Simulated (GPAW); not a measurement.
# LiTaO₃: rise of the in-plane dielectric function from a bootstrap long-range kernel

## Problem

Lithium tantalate in its ferroelectric R3c phase is used in electro-optic and nonlinear optical devices, whose design needs the refractive index in the transparent range. The random-phase approximation (RPA) gives a dielectric function without the attraction between the excited electron and its hole. A cheap remedy adds an exchange-correlation kernel $-\alpha/q^2$, with $\alpha$ fixed by the bootstrap condition from the computed response itself. How much does this kernel change the result for a field in the xy plane?

The nuclei are held fixed, so "zero frequency" means the electronic constant. The measured static constant also contains a large contribution from the polar lattice modes. Hartree atomic units are used, in which $\alpha$ is a pure number. The starting structure came from the Crystallography Open Database.

| quantity | symbol | value | unit | origin |
| --- | --- | --- | --- | --- |
| origin of the cell | $\text{cell}$ | measured (diffraction) | – | structure |
| k-point mesh of the calculation | $\mathbf{k}$ | 6×6×6 | – | setting of the run |
| cutoff for local fields | $E_{LF}$ | 60 | eV | setting of the run |
| Lorentzian broadening of the spectrum | $\eta$ | 0.1 | eV | setting of the run |
| least direct gap on the mesh, scissors shift included | $E_g^{dir}$ | 4.755 | eV | computed [1] |
| scissors shift in both calculations | $\Delta$ | 1 | eV | chosen condition |
| static RPA dielectric constant with local fields | $\varepsilon_{RPA}(0)$ | 4.092 | – | computed [2] |
| photon energy below the edge | $E_b$ | 3.33 | eV | chosen condition |
| RPA ε₁ there | $\varepsilon_{RPA}(E_b)$ | 4.791 | – | computed [2] |
| static constant without local fields (independent particles) | $\varepsilon_{IP}(0)$ | 4.385 | – | computed [2] |

[1] Computed: GPAW 26.7.0, DFT, LDA, plane-wave PAW (GPAW data sets), scalar-relativistic, bands on a dense mesh at fixed density.

[2] Computed: GPAW 26.7.0, DFT, LDA, plane-wave PAW (GPAW data sets), scalar-relativistic, linear-response TDDFT, optical limit.

1. Relate the dielectric function with the kernel to the RPA one, and close the relation with the bootstrap condition $f_{xc}=\varepsilon^{-1}(0)/\chi_0(0)$.
2. Find the static constant, first with $\varepsilon_{IP}(0)$ replaced by $\varepsilon_{RPA}(0)$, then with both kept. What is the rise over the RPA?
3. Find $\alpha$, and from it $\varepsilon_1$ and the refractive index at 3.33 eV.
4. Can this kernel produce a bound exciton below the edge?

## Solution

### From the Dyson equation to a quadratic

The response without the long-range Coulomb term obeys $\bar\chi=\chi_0+\chi_0(\bar v+f_{xc})\bar\chi$, and $\varepsilon=1-v_0\bar\chi_{00}$ with $v_0=4\pi/q^2$. The first approximation is to let the kernel act only on the head, the element with both reciprocal-lattice vectors zero. Then $1/\bar\chi_{00}=1/\bar\chi_{00}^{RPA}-f_{xc}$ holds exactly, with the RPA local fields retained, and

$$\varepsilon-1=\frac{\varepsilon_{RPA}-1}{1-\dfrac{\alpha}{4\pi}(\varepsilon_{RPA}-1)} .$$

Let $x=\varepsilon_{RPA}(0)-1$ and $x_0=\varepsilon_{IP}(0)-1$. Since $\chi_0(0)=-x_0/v_0$, the bootstrap condition reads

$$\alpha=\frac{4\pi}{\varepsilon(0)\,x_0}.$$

Inserting this in the static relation gives

$$x_0\varepsilon^2-(x+x_0+x x_0)\,\varepsilon+x=0 .$$

At $\varepsilon=1$ the left side equals $-xx_0$, which is negative, so one root lies below 1 and the other above. The larger is the physical one. The further approximation $x_0\approx x$ reduces the equation to $(\varepsilon-1)^2=x\,\varepsilon$.

### The static constant

The two susceptibilities are

$$x=4.092-1=3.092,\qquad x_0=4.385-1=3.385 .$$

With $x_0\approx x$,

$$\varepsilon^{(1)}(0)=1+\frac{x}{2}+\sqrt{\frac{x^2}{4}+x}=1+\frac{3.092}{2}+\sqrt{5.482}=4.887 .$$

With $x_0$ kept, the linear coefficient is

$$b=3.092+3.385+3.092\times3.385=16.94,$$

and the larger root is

$$\varepsilon(0)=\frac{b+\sqrt{b^2-4xx_0}}{2x_0}=\frac{16.94+\sqrt{245.1}}{2\times3.385}=\frac{16.94+15.66}{2\times3.385}=4.815 .$$

The rise over the RPA is

$$\delta\varepsilon=4.815-4.092=0.723 .$$

### Why the static rise hardly depends on the input

Dividing the quadratic by $x_0\varepsilon$ and rearranging gives

$$\delta\varepsilon=\frac{x}{x_0}\left(1-\frac1{\varepsilon(0)}\right).$$

The rise is therefore below one unit whenever local fields reduce the response, and for large $\varepsilon$ it tends to $x/x_0$. If the ratio $x/x_0$ is held, an error of 0.5 in $\varepsilon(0)$ changes the rise by only about 0.02. The choice of scissors shift and the LDA bands thus matter much more for the constant itself than for the rise. By the same token, the size of the rise says more about the bootstrap condition than about LiTaO₃.

### Below the absorption edge

The kernel strength is

$$\alpha=\frac{4\pi}{4.815\times3.385}=0.771 .$$

The second approximation is to use this static $\alpha$ at finite frequency. At 3.33 eV, which is 1.425 eV below the least direct gap,

$$\frac{\alpha}{4\pi}\,(4.791-1)=\frac{2.923}{4\pi}=0.2326,$$

$$\varepsilon(E_b)=1+\frac{4.791-1}{1-0.2326}=1+\frac{3.791}{0.7674}=5.940 .$$

The rise here is $5.940-4.791=1.149$, larger than at zero frequency because the RPA susceptibility enters the numerator and also reduces the denominator. Neglecting the weak absorption left by the broadening, the refractive index is

$$n(E_b)=\sqrt{5.940}=2.437 .$$

This rise is more sensitive than the static one. At fixed $\alpha$ it grows slightly faster than the square of the RPA susceptibility at 3.33 eV, so a 5 % error in that susceptibility changes the rise by roughly a tenth of its value. The chosen scissors shift enters here, since it sets the distance to the edge.

### The condition for a bound exciton

A pole requires the denominator to vanish, hence

$$\varepsilon_c=1+\frac{4\pi}{\alpha}=1+\frac{4\pi}{0.771}=17.3 .$$

In the transparent range $\varepsilon_{RPA}$ increases with energy. Since it has reached only 4.791 at 3.33 eV, there is no pole up to that energy. Between there and the edge the susceptibility would have to grow more than fourfold. The RPA function stays finite at a three-dimensional band edge, so a pole there is unlikely, though this is argued and not shown.

This is a finding about the kernel. A true screened Coulomb attraction can bind a series of excitons below the edge, which one static $\alpha$ cannot reproduce, so the missing pole is no evidence against bound excitons in the crystal.

### Comparison with the full matrix solution

| quantity | estimate | reference | unit | estimate less reference |
| --- | --- | --- | --- | --- |
| static constant, against the full matrix solution with the kernel on all reciprocal-lattice vectors | 4.815 | 4.829 (a) | – | −0.014 (−0.3 %) |
| static constant with ε₀ ≈ ε_RPA, same reference | 4.887 | 4.829 (a) | – | +0.058 (+1.2 %) |
| rise over the RPA | 0.723 | 0.737 (a) | – | −0.014 (−1.9 %) |
| ε₁ below the edge | 5.940 | 5.957 (a) | – | −0.017 (−0.3 %) |

(a) Full calculation, as in [2].

The reference uses the same kind of kernel and the same computed bands, but places the kernel on all reciprocal-lattice vectors. It tests the algebraic shortcut, not the kernel's accuracy for real LiTaO₃.

With $x_0$ kept, the static constant is 0.014 too low, which is small but larger than the rounding. The sign is that expected from the head-only approximation: at finite vectors the kernel opposes the Coulomb term, weakens the local fields and so raises $\varepsilon$. The size can also be argued. Local fields lower the constant by $4.385-4.092=0.293$, and the kernel cancels a fraction $\alpha/4\pi$, about 6 %, of the Coulomb term if it keeps its inverse-square form at finite vectors. That gives an effect of about 0.02. The miss at 3.33 eV has the same sign and a similar size.

Replacing $x_0$ by $x$ makes $\alpha$ too large and turns the miss into an excess of 0.058. The independent-particle constant is therefore worth keeping.

Within this model, the kernel raises the in-plane dielectric function by 0.723 at zero frequency and by 1.149 at 3.33 eV.

### A neighbouring quantity: the birefringence

The same relation, applied to a field along the polar axis, would give the birefringence, which is small in LiTaO₃. A single $\alpha$ for both directions stretches any difference between the two RPA constants. A separate bootstrap for each direction adds nearly equal rises and leaves the static difference almost unchanged, provided local fields act alike in both. The birefringence therefore depends on whether $\alpha$ is allowed to differ between directions, a question the in-plane constant alone cannot settle. Because it is small, however, modest errors in the two RPA constants could hide the effect.

Measured cost of this study's runs, whether or not they are used above (GPAW, LiTaO3, 10 atoms, cutoff 450 eV), on shared hosts:

| run | level | k-mesh | local-field cutoff | hardware | runs | wall time |
| --- | --- | --- | --- | --- | --- | --- |
| SCF | PBE | 5×5×5 | – | 1 thread of Arm Neoverse V2 | 1 | 59 s |
| SCF | LDA | 5×5×5 | – | 1 thread of Arm Neoverse V1 | 1 | 59 s |
| states at fixed density | LDA | 6×6×6 | – | 1 thread of Arm Neoverse V1 | 1 | 4.7 min |
| dielectric function | LDA | 6×6×6 | 60 eV | 1 thread of Arm Neoverse V1 | 2 | 51 s each |

Each time is that of one step. Some steps read the files of earlier runs, which need not all be listed here.
